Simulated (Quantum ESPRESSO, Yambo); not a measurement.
GaN (F-43m), treated twice.

Symmetry: F-43m, No. 216, cubic system. The conventional cell has a = 4.507 Å, b = 4.507 Å, c = 4.507 Å, α = 90.00°, β = 90.00°, γ = 90.00°. Ga has 4 N at 1.95 Å nearest. Nearest to N lie 4 Ga at 1.95 Å. Farther neighbours and most contacts between anions are not listed.

```
Ga N
1.0
     0.00000    2.25350    2.25350
     2.25350    0.00000    2.25350
     2.25350    2.25350    0.00000
Ga N
1 1
Direct
  0.00000 0.00000 0.00000
  0.75000 0.75000 0.75000
```

The cell and positions are those that the Materials Project relaxed with its own functionals (PBE, PBE+U or r2SCAN), kept fixed. This is not the form that GaN usually takes at ambient conditions.

The first (Yambo, G0W0 on PBE, norm-conserving files, 6×6×6 mesh, 68 bands, screening to 142.9 eV, Godby-Needs plasmon pole) moved the gap on the mesh from 1.76 eV to 2.03 eV.

What gap does the second give (Yambo, G0W0 on PBE, norm-conserving files, 6×6×6 mesh, 155 bands, screening to 217.7 eV, Godby-Needs plasmon pole)?

2.14 eV, that is +0.11 eV from the first. More bands and a higher cutoff deepen the correlation part, unequally for the two edges.

In the G0W0 run levels were corrected at 1 k point alone, so a gap called «on the mesh» is the least over those, and an edge elsewhere would be missed.

The norm-conserving file of at least one element keeps a d shell over frozen s and p shells of the same row. Exchange with those shells is missing from the self-energy, an error of 0.3 to 0.9 eV in cases checked, whose sign depends on which edge lies on those atoms.

Measured cost of this study's runs, whether or not they are used above (PBE, GaN, 2 atoms, cutoff 72 Ry), all on 4 MPI ranks of Arm Neoverse V1, shared host:

| program | run | k-mesh | bands | wall time |
| --- | --- | --- | --- | --- |
| Quantum ESPRESSO's pw.x | SCF | 8×8×8 | – | 4.5 s |
| Quantum ESPRESSO's pw.x | states at fixed density | 6×6×6 | 155 | 9.8 s |

Each time is that of one step. Some steps read the files of earlier runs, which need not all be listed here.

[Paths, hosts, dates, memory and timing lines, banners, echoed tables and standing remarks are left out of the program output.]

[Logs are printed without paths, hosts, clocks, repeated set-up lines and the standing remarks that a program may print on its own settings, such as how far it seeks lower states.]

[Runs of the session that timed out or met a known fault of the program may be left out.]

[Hosts, paths, dates, database ids (printed as entryN), source tags and the programs' standing remarks are cut or masked in the printed files.]

[This study's Quantum ESPRESSO runs used version 7.5.]
